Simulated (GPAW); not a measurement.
Planning a run of GPAW 26.7.0 on YPO4 (I4_1/amd). The input:

```python
import json
import numpy as np
from gpaw.mpi import world
from gpaw import GPAW

path = [[0.000000, 0.000000, 0.000000],
    [0.000000, 0.000000, 0.062500],
    [0.000000, 0.000000, 0.125000],
    [0.000000, 0.000000, 0.187500],
    [0.000000, 0.000000, 0.250000],
    [0.000000, 0.000000, 0.312500],
    [0.000000, 0.000000, 0.375000],
    [0.000000, 0.000000, 0.437500],
    [0.000000, 0.000000, 0.500000],
    [-0.062500, 0.062500, 0.500000],
    [-0.125000, 0.125000, 0.500000],
    [-0.187500, 0.187500, 0.500000],
    [-0.250000, 0.250000, 0.500000],
    [-0.312500, 0.312500, 0.500000],
    [-0.375000, 0.375000, 0.500000],
    [-0.437500, 0.437500, 0.500000],
    [-0.500000, 0.500000, 0.500000],
    [-0.437500, 0.437500, 0.437500],
    [-0.375000, 0.375000, 0.375000],
    [-0.312500, 0.312500, 0.312500],
    [-0.250000, 0.250000, 0.250000],
    [-0.187500, 0.187500, 0.187500],
    [-0.125000, 0.125000, 0.125000],
    [-0.062500, 0.062500, 0.062500],
    [0.000000, 0.000000, 0.000000],
    [0.055134, 0.055134, -0.055134],
    [0.110268, 0.110268, -0.110268],
    [0.165402, 0.165402, -0.165402],
    [0.220536, 0.220536, -0.220536],
    [0.275670, 0.275670, -0.275670],
    [0.330804, 0.330804, -0.330804],
    [0.385938, 0.385938, -0.385938],
    [0.441072, 0.441072, -0.441072],
    [-0.441072, 0.558928, 0.441072],
    [-0.448438, 0.551562, 0.448438],
    [-0.455804, 0.544196, 0.455804],
    [-0.463170, 0.536830, 0.463170],
    [-0.470536, 0.529464, 0.470536],
    [-0.477902, 0.522098, 0.477902],
    [-0.485268, 0.514732, 0.485268],
    [-0.492634, 0.507366, 0.492634],
    [-0.500000, 0.500000, 0.500000],
    [0.000000, 0.000000, 0.500000],
    [0.031250, 0.031250, 0.468750],
    [0.062500, 0.062500, 0.437500],
    [0.093750, 0.093750, 0.406250],
    [0.125000, 0.125000, 0.375000],
    [0.156250, 0.156250, 0.343750],
    [0.187500, 0.187500, 0.312500],
    [0.218750, 0.218750, 0.281250],
    [0.250000, 0.250000, 0.250000],
    [0.218750, 0.281250, 0.218750],
    [0.187500, 0.312500, 0.187500],
    [0.156250, 0.343750, 0.156250],
    [0.125000, 0.375000, 0.125000],
    [0.093750, 0.406250, 0.093750],
    [0.062500, 0.437500, 0.062500],
    [0.031250, 0.468750, 0.031250],
    [0.000000, 0.500000, 0.000000],
    [0.000000, 0.437500, 0.000000],
    [0.000000, 0.375000, 0.000000],
    [0.000000, 0.312500, 0.000000],
    [0.000000, 0.250000, 0.000000],
    [0.000000, 0.187500, 0.000000],
    [0.000000, 0.125000, 0.000000],
    [0.000000, 0.062500, 0.000000],
    [0.000000, 0.000000, 0.000000]]
calc = GPAW('gs.gpw').fixed_density(kpts=path,
    symmetry='off',
    nbands=50,
    convergence={'bands': 46},
    txt='bands.txt')
res = {}
kpts = calc.get_ibz_k_points()
res['kpts'] = kpts
res['eigenvalues'] = [calc.get_eigenvalues(kpt=k) for k in range(len(kpts))]
res['n_electrons'] = calc.get_number_of_electrons()

if world.rank == 0:
    with open('result.json', 'w') as f:
        json.dump(res, f, default=lambda x: x.tolist())
```

The database entry behind the starting cell differs from later determinations by our own check (impure mineral, about 0.2 % long), so it need not match the best structure at ambient conditions.

```sh
mpirun -n 4 gpaw python run.py
```

**Question.** How long will it take on 4 MPI ranks of Arm Neoverse V1, shared host, and how much memory?

It took 3.6 min; on shared hardware allow 1.8 min to 7.1 min. Peak host memory was 1.5 GiB.

[Paths, hosts, dates, memory and timing lines, banners, echoed tables and standing remarks are left out of the program output.]

[Logs are printed without paths, hosts, clocks, repeated set-up lines and the standing remarks that a program may print on its own settings, such as how far it seeks lower states.]

[Runs of the session that timed out or met a known fault of the program may be left out.]

[Hosts, paths, dates, database ids (printed as entryN), source tags and the programs' standing remarks are cut or masked in the printed files.]
